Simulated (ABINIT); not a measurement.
# KF (Carobbiite): electron–phonon self-energy of the band edges in ABINIT

Aim: the zero-point and thermal shift of the gap of KF (Carobbiite) in non-adiabatic Allen–Heine–Cardona theory.

Method: DFT LDA, scalar-relativistic, plane waves, PseudoDojo norm-conserving pseudopotentials, in ABINIT 10.8.3.

### 1. Starting point

The structure is cubic, space group Fm-3m (No. 225). Conventional cell: a = 5.344 Å, b = 5.344 Å, c = 5.344 Å, α = 90.00°, β = 90.00°, γ = 90.00°. Nearest to K lie 6 F at 2.67 Å. Nearest to F lie 6 K at 2.67 Å. Farther neighbours and most contacts between anions are not listed.

### 2. Relaxing the structure

Gaps and masses hang on the geometry, which is therefore relaxed at this level first.

Input file relax.abi:

```
# relaxation
ionmov 2
optcell 2
ecutsm 0.5
dilatmx 1.08
ntime 40
tolmxf 2.0d-06
tolvrs 1.0d-14
prtwf 0
prtden 0
chksymtnons 0

# basis, mesh and filling
ecut 42.0
ngkpt 6 6 6
nshiftk 1
shiftk 0.0 0.0 0.0
istwfk *1
occopt 1
nband 8
nstep 100
diemac 9.0
prtebands 0
prtgsr 0

# cell and atoms
acell 7.140455841 7.140455841 7.140455841
rprim 
    -0.7071067812 0.0 0.7071067812
    0.0 0.7071067812 0.7071067812
    -0.7071067812 0.7071067812 0.0
ntypat 2
znucl 19 9
natom 2
typat 1 2
xred 
    0.0 0.0 0.0
    0.5 0.5 0.5
pp_dirpath "./pseudo"
pseudos "K.upf, F.upf"
```

Started as:

```console
> OMP_NUM_THREADS=1 mpirun -n 4 abinit relax.abi > relax.log
```

Numbers of over 12 decimals in the logs are rounded to 6 here.

Output:

```text
- input  file    -> relax.abi
- output file    -> relax.abo
- root for input  files -> relaxi
- root for output files -> relaxo

 Symmetries : space group Fm -3 m (#225); Bravais cF (face-center cubic)
================================================================================
 Values of the parameters that define the memory need of the present run
     intxc =       0    ionmov =       2      iscf =       7    lmnmax =       6
[...]
0.01389    0.11111    0.11111    0.05556
           xangst      0.0000000000E+00  0.0000000000E+00  0.0000000000E+00
[...]
xcart      0.0000000000E+00  0.0000000000E+00  0.0000000000E+00
                      -4.8739237232E+00  4.8739237232E+00  4.8739237232E+00
             xred      0.0000000000E+00  0.0000000000E+00  0.0000000000E+00
                       5.0000000000E-01  5.0000000000E-01  5.0000000000E-01
            znucl       19.00000    9.00000

================================================================================
[key lines of the parts left out:]
pressure_GPa:   7.6131E-06
Total energy (etotal) [Ha]= -5.46164843798296E+01
```

The job ended after 36 s (4 MPI ranks of Arm Neoverse V1, shared host; peak memory 0.09 GiB; 2.4 min of CPU time).

Step by step:

```csv
step,energy less that of the first step (eV),largest force (eV/Å),volume (Å³)
1,0.0000,0.0000,38.15
2,-0.0089,0.0000,37.73
3,-0.0455,0.0000,33.63
4,-0.0474,0.0000,34.43
5,-0.0474,0.0000,34.32
6,-0.0474,0.0000,34.31
```

```csv
"conventional cell, symmetrised",before,after,change
a (Å),5.344,5.158,-3.5 %
b (Å),5.344,5.158,-3.5 %
c (Å),5.344,5.158,-3.5 %
volume (Å³/atom),19.07,17.16,-10.0 %
```

The relaxed structure:

```xyz
2
Lattice="-2.5792 0.0000 2.5792 0.0000 2.5792 2.5792 -2.5792 2.5792 0.0000" Properties=species:S:1:pos:R:3 pbc="T T T"
K     0.0000    0.0000    0.0000
F    -2.5792    2.5792    2.5792
```

This step gave:

| Item | Value |
| --- | --- |
| free energy | -1486.1903 eV |
| volume per atom | 17.16 Å³ |
| pressure | 7.61e-6 GPa |

The cell shrank by 10.0 % in volume.

### 3. Ground state

The ground state, with its potential written out for the Sternheimer part of the self-energy.

Input file gs.abi:

```
# ground state
tolvrs 1.0d-16
prtden 1
prtwf 1

# basis, mesh and filling
ecut 42.0
ngkpt 8 8 8
nshiftk 1
shiftk 0.0 0.0 0.0
istwfk *1
occopt 1
nband 8
nstep 100
diemac 9.0
prtebands 0
prtgsr 0

# cell and atoms
acell 6.892769031 6.892769031 6.892769031
rprim 
    -0.7071067812 0.0 0.7071067812
    0.0 0.7071067812 0.7071067812
    -0.7071067812 0.7071067812 0.0
ntypat 2
znucl 19 9
natom 2
typat 1 2
xred 
    0.0 0.0 0.0
    0.5 0.5 0.5
pp_dirpath "./pseudo"
pseudos "K.upf, F.upf"

prtpot 1
```

Started as:

```console
> OMP_NUM_THREADS=1 mpirun -n 4 abinit gs.abi > gs.log
```

Output:

```text
- input  file    -> gs.abi
- output file    -> gs.abo
- root for input  files -> gsi
- root for output files -> gso

 Symmetries : space group Fm -3 m (#225); Bravais cF (face-center cubic)
================================================================================
 Values of the parameters that define the memory need of the present run
     intxc =       0    ionmov =       0      iscf =       7    lmnmax =       6
     lnmax =       6     mgfft =      45  mpssoang =       3    mqgrid =    3001
[...]
0.04688    0.09375    0.04688    0.02344    0.01172
           xangst      0.0000000000E+00  0.0000000000E+00  0.0000000000E+00
[...]
xcart      0.0000000000E+00  0.0000000000E+00  0.0000000000E+00
                      -4.8739237231E+00  4.8739237231E+00  4.8739237231E+00
             xred      0.0000000000E+00  0.0000000000E+00  0.0000000000E+00
                       5.0000000000E-01  5.0000000000E-01  5.0000000000E-01
            znucl       19.00000    9.00000

================================================================================
[key lines of the parts left out:]
pressure_GPa:  -1.0440E-02
```

The job ended after 15 s (4 MPI ranks; peak memory 0.09 GiB).

Numbers from this step:

```
pressure : -0.01044 GPa
```

The run ends at a pressure of -0.01 GPa.

### 4. Phonons and first-order potentials

Phonons and first-order potentials on the 4×4×4 mesh, with the field response for the long-range dipole terms.

Input file dfpt.abi:

```
ndtset 9

# common to the responses
getwfk_filepath "gso_WFK"
nqpt 1
kptopt 3
rfphon 1
rfatpol 1 2
rfdir 1 1 1
tolvrs 1.0d-08
prtpot 1
prtwf 0
prepgkk 0

# d/dk
qpt1 0.0 0.0 0.0
kptopt1 2
rfphon1 0
rfelfd1 2
iscf1 -3
tolvrs1 0.0
tolwfr1 1.0d-18
prtwf1 1
prtpot1 0

# zone centre: displacements and field
qpt2 0.0 0.0 0.0
kptopt2 2
rfelfd2 3
getddk2 1

# the other wavevectors
qpt3 0.25 0.0 0.0
qpt4 0.5 0.0 0.0
qpt5 0.25 0.25 0.0
qpt6 0.5 0.25 0.0
qpt7 -0.25 0.25 0.0
qpt8 0.5 0.5 0.0
qpt9 -0.25 0.5 0.25
getwfq_filepath3 "gso_WFK"
getwfq_filepath4 "gso_WFK"
getwfq_filepath5 "gso_WFK"
getwfq_filepath6 "gso_WFK"
getwfq_filepath7 "gso_WFK"
getwfq_filepath8 "gso_WFK"
getwfq_filepath9 "gso_WFK"

# basis, mesh and filling
ecut 42.0
ngkpt 8 8 8
nshiftk 1
shiftk 0.0 0.0 0.0
istwfk *1
occopt 1
nband 8
nstep 100
diemac 9.0
prtebands 0
prtgsr 0

# cell and atoms
acell 6.892769031 6.892769031 6.892769031
rprim 
    -0.7071067812 0.0 0.7071067812
    0.0 0.7071067812 0.7071067812
    -0.7071067812 0.7071067812 0.0
ntypat 2
znucl 19 9
natom 2
typat 1 2
xred 
    0.0 0.0 0.0
    0.5 0.5 0.5
pp_dirpath "./pseudo"
pseudos "K.upf, F.upf"
```

Started as:

```console
> OMP_NUM_THREADS=1 mpirun -n 4 abinit dfpt.abi > dfpt.log
```

Output:

```text
- input  file    -> dfpt.abi
- output file    -> dfpt.abo
- root for input  files -> dfpti
- root for output files -> dfpto

 DATASET    1 : space group Fm -3 m (#225); Bravais cF (face-center cubic)
================================================================================
 Values of the parameters that define the memory need for DATASET  1 (RF).
     intxc =       0      iscf =      -3    lmnmax =       6     lnmax =       6
     mgfft =      45  mpssoang =       3    mqgrid =    3001     natom =       2
[...]
[...]
                       outvars : Printing only first  50 k-points.
           xangst      0.0000000000E+00  0.0000000000E+00  0.0000000000E+00
[...]
xcart      0.0000000000E+00  0.0000000000E+00  0.0000000000E+00
                      -4.8739237231E+00  4.8739237231E+00  4.8739237231E+00
             xred      0.0000000000E+00  0.0000000000E+00  0.0000000000E+00
                       5.0000000000E-01  5.0000000000E-01  5.0000000000E-01
            znucl       19.00000    9.00000

================================================================================
```

Elapsed: 72 min, on 4 MPI ranks; peak memory 0.26 GiB; 4.8 h of CPU time.

ε∞:

```
2.10 0.00 0.00
0.00 2.10 0.00
0.00 0.00 2.10
```

The ε∞ is isotropic, 2.10.

### 5. Bands for the sum, k-mesh 4×4×4

The sum over wavevectors needs wavefunctions at k + q, with a few empty bands.

Input file nscf4_18.abi:

```
# bands on the mesh of the sum
iscf -2
getden_filepath "gso_DEN"
tolwfr 1.0d-16
nbdbuf 4
prtwf 1

# basis, mesh and filling
ecut 42.0
ngkpt 4 4 4
nshiftk 1
shiftk 0.0 0.0 0.0
istwfk *1
occopt 1
nband 22
nstep 100
diemac 9.0
prtebands 0
prtgsr 0

# cell and atoms
acell 6.892769031 6.892769031 6.892769031
rprim 
    -0.7071067812 0.0 0.7071067812
    0.0 0.7071067812 0.7071067812
    -0.7071067812 0.7071067812 0.0
ntypat 2
znucl 19 9
natom 2
typat 1 2
xred 
    0.0 0.0 0.0
    0.5 0.5 0.5
pp_dirpath "./pseudo"
pseudos "K.upf, F.upf"
```

Started as:

```console
> OMP_NUM_THREADS=1 mpirun -n 4 abinit nscf4_18.abi > nscf4_18.log
```

Output:

```text
- input  file    -> nscf4_18.abi
- output file    -> nscf4_18.abo
- root for input  files -> nscf4_18i
- root for output files -> nscf4_18o

 Symmetries : space group Fm -3 m (#225); Bravais cF (face-center cubic)
================================================================================
 Values of the parameters that define the memory need of the present run
     intxc =       0    ionmov =       0      iscf =      -2    lmnmax =       6
     lnmax =       6     mgfft =      45  mpssoang =       3    mqgrid =    3001
[...]
typat      1  2
              wtk        0.01563    0.12500    0.06250    0.09375    0.37500    0.18750
                         0.04688    0.09375
           xangst      0.0000000000E+00  0.0000000000E+00  0.0000000000E+00
[...]
xcart      0.0000000000E+00  0.0000000000E+00  0.0000000000E+00
                      -4.8739237231E+00  4.8739237231E+00  4.8739237231E+00
             xred      0.0000000000E+00  0.0000000000E+00  0.0000000000E+00
                       5.0000000000E-01  5.0000000000E-01  5.0000000000E-01
            znucl       19.00000    9.00000

================================================================================
```

The job ended after 7.3 s (4 MPI ranks; peak memory 0.07 GiB).

This step gave:

| Property | Result |
| --- | --- |
| gap on the mesh of this run | 6.396 eV |

### 6. The electron–phonon self-energy, k-mesh 4×4×4, fine mesh 4×4×4

The Fan–Migdal and Debye–Waller terms at the band edges. High empty bands enter by the Sternheimer equation, and the divergence of polar coupling at the zone centre is integrated analytically.

Input file eph_q4.abi:

```
# electron-phonon self-energy
optdriver 7
eph_task 4
getddb_filepath "merged_DDB"
getdvdb_filepath "merged_DVDB"
getwfk_filepath "nscf4_18o_WFK"
getpot_filepath "gso_POT"
ddb_ngqpt 4 4 4
eph_ngqpt_fine 4 4 4
eph_stern 1
eph_intmeth 1
zcut 0.01 eV
tmesh 0.0 100.0 9
gw_qprange 0
symsigma 1
eph_frohl_ntheta 12
nfreqsp 241
freqspmax 2.4 eV
prtphdos 0
mixprec 1
boxcutmin 1.1
tolwfr 1.0d-14

# basis, mesh and filling
ecut 42.0
ngkpt 4 4 4
nshiftk 1
shiftk 0.0 0.0 0.0
istwfk *1
occopt 1
nband 18
nstep 100
diemac 9.0
prtebands 0
prtgsr 0

# cell and atoms
acell 6.892769031 6.892769031 6.892769031
rprim 
    -0.7071067812 0.0 0.7071067812
    0.0 0.7071067812 0.7071067812
    -0.7071067812 0.7071067812 0.0
ntypat 2
znucl 19 9
natom 2
typat 1 2
xred 
    0.0 0.0 0.0
    0.5 0.5 0.5
pp_dirpath "./pseudo"
pseudos "K.upf, F.upf"
```

Input file mrgddb.in:

```
merged_DDB
merged
8
dfpto_DS2_DDB
dfpto_DS3_DDB
dfpto_DS4_DDB
dfpto_DS5_DDB
dfpto_DS6_DDB
dfpto_DS7_DDB
dfpto_DS8_DDB
dfpto_DS9_DDB
```

Input file mrgdv.in:

```
merged_DVDB
merged
28
dfpto_DS2_POT1
dfpto_DS2_POT4
dfpto_DS3_POT1
dfpto_DS3_POT2
dfpto_DS3_POT4
dfpto_DS3_POT5
dfpto_DS4_POT1
dfpto_DS4_POT2
dfpto_DS4_POT4
dfpto_DS4_POT5
dfpto_DS5_POT1
dfpto_DS5_POT4
dfpto_DS6_POT1
dfpto_DS6_POT2
dfpto_DS6_POT3
dfpto_DS6_POT4
dfpto_DS6_POT5
dfpto_DS6_POT6
dfpto_DS7_POT1
dfpto_DS7_POT3
dfpto_DS7_POT4
dfpto_DS7_POT6
dfpto_DS8_POT1
dfpto_DS8_POT4
dfpto_DS9_POT1
dfpto_DS9_POT2
dfpto_DS9_POT4
dfpto_DS9_POT5
```

Started as:

```console
> OMP_NUM_THREADS=1 mpirun -n 4 abinit eph_q4.abi > eph_q4.log
```

Output:

```text
- input  file    -> eph_q4.abi
- output file    -> eph_q4.abo
- root for input  files -> eph_q4i
- root for output files -> eph_q4o

 Symmetries : space group Fm -3 m (#225); Bravais cF (face-center cubic)
================================================================================
 Values of the parameters that define the memory need of the present run
     intxc =       0    ionmov =       0      iscf =       7    lmnmax =       6
     lnmax =       6     mgfft =      24  mpssoang =       3    mqgrid =    3001
[...]
tolwfr      1.00000000E-14
            tmesh      0.00000000E+00  1.00000000E+02  9.00000000E+00
            typat      1  2
           xangst      0.0000000000E+00  0.0000000000E+00  0.0000000000E+00
[...]
xcart      0.0000000000E+00  0.0000000000E+00  0.0000000000E+00
                      -4.8739237231E+00  4.8739237231E+00  4.8739237231E+00
             xred      0.0000000000E+00  0.0000000000E+00  0.0000000000E+00
                       5.0000000000E-01  5.0000000000E-01  5.0000000000E-01
             zcut      3.67493222E-04 Hartree
            znucl       19.00000    9.00000

================================================================================
```

Wall time 3.9 s (4 MPI ranks); peak memory 0.08 GiB; 15 s of CPU time.

Bands 1 to 8 are filled; E_QP and Z are left blank where the level sits near a pole and the linearised equation fails. Self energy, by row:

```csv
T (K),k1,k2,k3,band,E_KS (eV),E_QP (eV),E_QP - E_KS (eV),Re Sigma(E_KS) (eV),Im Sigma(E_KS) (eV),Z,Fan-Migdal (eV),Debye-Waller (eV)
0,0,0,0,6,0.335,-,-,0.551,-0.012,-,-9.344,9.895
0,0,0,0,7,0.335,-,-,0.551,-0.012,-,-9.344,9.895
0,0,0,0,8,0.335,-,-,0.551,-0.012,-,-9.344,9.895
0,0,0,0,9,6.731,6.293,-0.438,-0.447,0,0.979,-0.721,0.273
300,0,0,0,6,0.335,-,-,0.733,-0.157,-,-26.98,27.72
300,0,0,0,7,0.335,-,-,0.733,-0.157,-,-26.98,27.72
300,0,0,0,8,0.335,-,-,0.733,-0.157,-,-26.98,27.72
300,0,0,0,9,6.731,6.262,-0.468,-0.494,-0.001,0.948,-1.448,0.954
600,0,0,0,6,0.335,-,-,1.05,-0.432,-,-52.23,53.27
600,0,0,0,7,0.335,-,-,1.05,-0.432,-,-52.23,53.27
600,0,0,0,8,0.335,-,-,1.05,-0.432,-,-52.23,53.27
600,0,0,0,9,6.731,6.212,-0.518,-0.573,-0.001,0.905,-2.435,1.862
```

Non-adiabatic Allen-Heine-Cardona theory, fixed cell. The shift of the fundamental gap, on the mass shell by temperature:

```csv
temperature (K),"shift of the fundamental gap, on the mass shell (meV)"
0,-998
100,-1019
200,-1108
300,-1227
400,-1355
500,-1488
600,-1623
700,-1759
800,-1896
```

### 7. Self-energy, k-mesh 8×8×8, fine mesh 8×8×8

A denser mesh for the sum, with the potentials interpolated from the coarse one.

eph_q8.abi, as its differences from eph_q4.abi of step 6:

```diff
@@ -5,6 +5,6 @@
 getdvdb_filepath "merged_DVDB"
-getwfk_filepath "nscf4_18o_WFK"
+getwfk_filepath "nscf8_18o_WFK"
 getpot_filepath "gso_POT"
 ddb_ngqpt 4 4 4
-eph_ngqpt_fine 4 4 4
+eph_ngqpt_fine 8 8 8
 eph_stern 1
@@ -25,3 +25,3 @@
 ecut 42.0
-ngkpt 4 4 4
+ngkpt 8 8 8
 nshiftk 1
```

Started as:

```console
> OMP_NUM_THREADS=1 mpirun -n 4 abinit eph_q8.abi > eph_q8.log
```

Output:

```text
- input  file    -> eph_q8.abi
- output file    -> eph_q8.abo
- root for input  files -> eph_q8i
- root for output files -> eph_q8o

 Symmetries : space group Fm -3 m (#225); Bravais cF (face-center cubic)
================================================================================
 Values of the parameters that define the memory need of the present run
     intxc =       0    ionmov =       0      iscf =       7    lmnmax =       6
     lnmax =       6     mgfft =      24  mpssoang =       3    mqgrid =    3001
[...]
tolwfr      1.00000000E-14
            tmesh      0.00000000E+00  1.00000000E+02  9.00000000E+00
            typat      1  2
           xangst      0.0000000000E+00  0.0000000000E+00  0.0000000000E+00
[...]
xcart      0.0000000000E+00  0.0000000000E+00  0.0000000000E+00
                      -4.8739237231E+00  4.8739237231E+00  4.8739237231E+00
             xred      0.0000000000E+00  0.0000000000E+00  0.0000000000E+00
                       5.0000000000E-01  5.0000000000E-01  5.0000000000E-01
             zcut      3.67493222E-04 Hartree
            znucl       19.00000    9.00000

================================================================================
```

The job ended after 7.8 s (4 MPI ranks; peak memory 0.1 GiB).

Bands 1 to 8 are filled; E_QP and Z are left blank where the level sits near a pole and the linearised equation fails. Self energy, by row:

```csv
T (K),k1,k2,k3,band,E_KS (eV),E_QP (eV),E_QP - E_KS (eV),Re Sigma(E_KS) (eV),Im Sigma(E_KS) (eV),Z,Fan-Migdal (eV),Debye-Waller (eV)
0,0,0,0,6,0.335,-,-,0.439,-0.022,-,-9.655,10.09
0,0,0,0,7,0.335,-,-,0.439,-0.022,-,-9.655,10.09
0,0,0,0,8,0.335,-,-,0.439,-0.022,-,-9.655,10.09
0,0,0,0,9,6.731,6.479,-0.251,-0.266,-0.001,0.945,-0.548,0.282
300,0,0,0,6,0.335,0.729,0.394,0.641,-0.124,0.614,-29.3,29.94
300,0,0,0,7,0.335,0.729,0.394,0.641,-0.124,0.614,-29.3,29.94
300,0,0,0,8,0.335,0.729,0.394,0.641,-0.124,0.614,-29.3,29.94
300,0,0,0,9,6.731,6.44,-0.291,-0.326,-0.001,0.892,-1.373,1.047
600,0,0,0,6,0.335,-,-,1.011,-0.327,-,-56.7,57.71
600,0,0,0,7,0.335,-,-,1.011,-0.327,-,-56.7,57.71
600,0,0,0,8,0.335,-,-,1.011,-0.327,-,-56.7,57.71
600,0,0,0,9,6.731,6.379,-0.352,-0.432,-0.002,0.815,-2.479,2.047
```

Non-adiabatic Allen-Heine-Cardona theory, fixed cell. Shift of the fundamental gap, on the mass shell against temperature:

```csv
temperature (K),"shift of the fundamental gap, on the mass shell (meV)"
0,-705
100,-727
200,-828
300,-967
400,-1120
500,-1280
600,-1443
700,-1607
800,-1773
```

On the mass shell the zero-point shift moves by +293 meV from the mesh before.

### 8. The electron–phonon self-energy, k-mesh 16×16×16, fine mesh 16×16×16

A denser mesh for the sum, with the potentials interpolated from the coarse one.

eph_q16.abi, as its differences from eph_q8.abi of step 7:

```diff
@@ -5,6 +5,6 @@
 getdvdb_filepath "merged_DVDB"
-getwfk_filepath "nscf8_18o_WFK"
+getwfk_filepath "nscf16_18o_WFK"
 getpot_filepath "gso_POT"
 ddb_ngqpt 4 4 4
-eph_ngqpt_fine 8 8 8
+eph_ngqpt_fine 16 16 16
 eph_stern 1
@@ -25,3 +25,3 @@
 ecut 42.0
-ngkpt 8 8 8
+ngkpt 16 16 16
 nshiftk 1
```

Started as:

```console
> OMP_NUM_THREADS=1 mpirun -n 4 abinit eph_q16.abi > eph_q16.log
```

Output:

```text
- input  file    -> eph_q16.abi
- output file    -> eph_q16.abo
- root for input  files -> eph_q16i
- root for output files -> eph_q16o

 Symmetries : space group Fm -3 m (#225); Bravais cF (face-center cubic)
================================================================================
 Values of the parameters that define the memory need of the present run
     intxc =       0    ionmov =       0      iscf =       7    lmnmax =       6
     lnmax =       6     mgfft =      24  mpssoang =       3    mqgrid =    3001
[...]
tolwfr      1.00000000E-14
            tmesh      0.00000000E+00  1.00000000E+02  9.00000000E+00
            typat      1  2
           xangst      0.0000000000E+00  0.0000000000E+00  0.0000000000E+00
[...]
xcart      0.0000000000E+00  0.0000000000E+00  0.0000000000E+00
                      -4.8739237231E+00  4.8739237231E+00  4.8739237231E+00
             xred      0.0000000000E+00  0.0000000000E+00  0.0000000000E+00
                       5.0000000000E-01  5.0000000000E-01  5.0000000000E-01
             zcut      3.67493222E-04 Hartree
            znucl       19.00000    9.00000

================================================================================
```

Elapsed: 25 s, on 4 MPI ranks; peak memory 0.16 GiB.

Bands 1 to 8 are filled; E_QP and Z are left blank where the level sits near a pole and the linearised equation fails. Self energy, by row:

```csv
T (K),k1,k2,k3,band,E_KS (eV),E_QP (eV),E_QP - E_KS (eV),Re Sigma(E_KS) (eV),Im Sigma(E_KS) (eV),Z,Fan-Migdal (eV),Debye-Waller (eV)
0,0,0,0,6,0.335,-,-,0.418,-0.036,-,-9.734,10.15
0,0,0,0,7,0.335,-,-,0.418,-0.036,-,-9.734,10.15
0,0,0,0,8,0.335,-,-,0.418,-0.036,-,-9.734,10.15
0,0,0,0,9,6.731,6.572,-0.159,-0.196,-0.002,0.807,-0.481,0.284
300,0,0,0,6,0.335,0.683,0.348,0.617,-0.198,0.563,-30.64,31.25
300,0,0,0,7,0.335,0.683,0.348,0.617,-0.198,0.563,-30.64,31.25
300,0,0,0,8,0.335,0.683,0.348,0.617,-0.198,0.563,-30.64,31.25
300,0,0,0,9,6.731,6.546,-0.185,-0.28,-0.005,0.662,-1.378,1.099
600,0,0,0,6,0.335,-,-,0.977,-0.541,-,-59.37,60.34
600,0,0,0,7,0.335,-,-,0.977,-0.541,-,-59.37,60.34
600,0,0,0,8,0.335,-,-,0.977,-0.541,-,-59.37,60.34
600,0,0,0,9,6.731,-,-,-0.436,-0.011,-,-2.587,2.15
```

Non-adiabatic Allen-Heine-Cardona theory, fixed cell. The shift of the fundamental gap, on the mass shell by temperature:

```csv
temperature (K),"shift of the fundamental gap, on the mass shell (meV)"
0,-614
100,-638
200,-746
300,-897
400,-1063
500,-1237
600,-1413
700,-1592
800,-1772
```

On the mass shell the zero-point shift moves by +91 meV from the mesh before.

[end of part 1 of 2]

[Launcher and loader lines and one remark on files are left out of these logs.]

[Logs are printed without paths, hosts, clocks, repeated set-up lines and the standing remarks that a program may print on its own settings, such as how far it seeks lower states.]

[Hosts, paths, dates, database ids (printed as entryN), source tags and the programs' standing remarks are cut or masked in the printed files.]
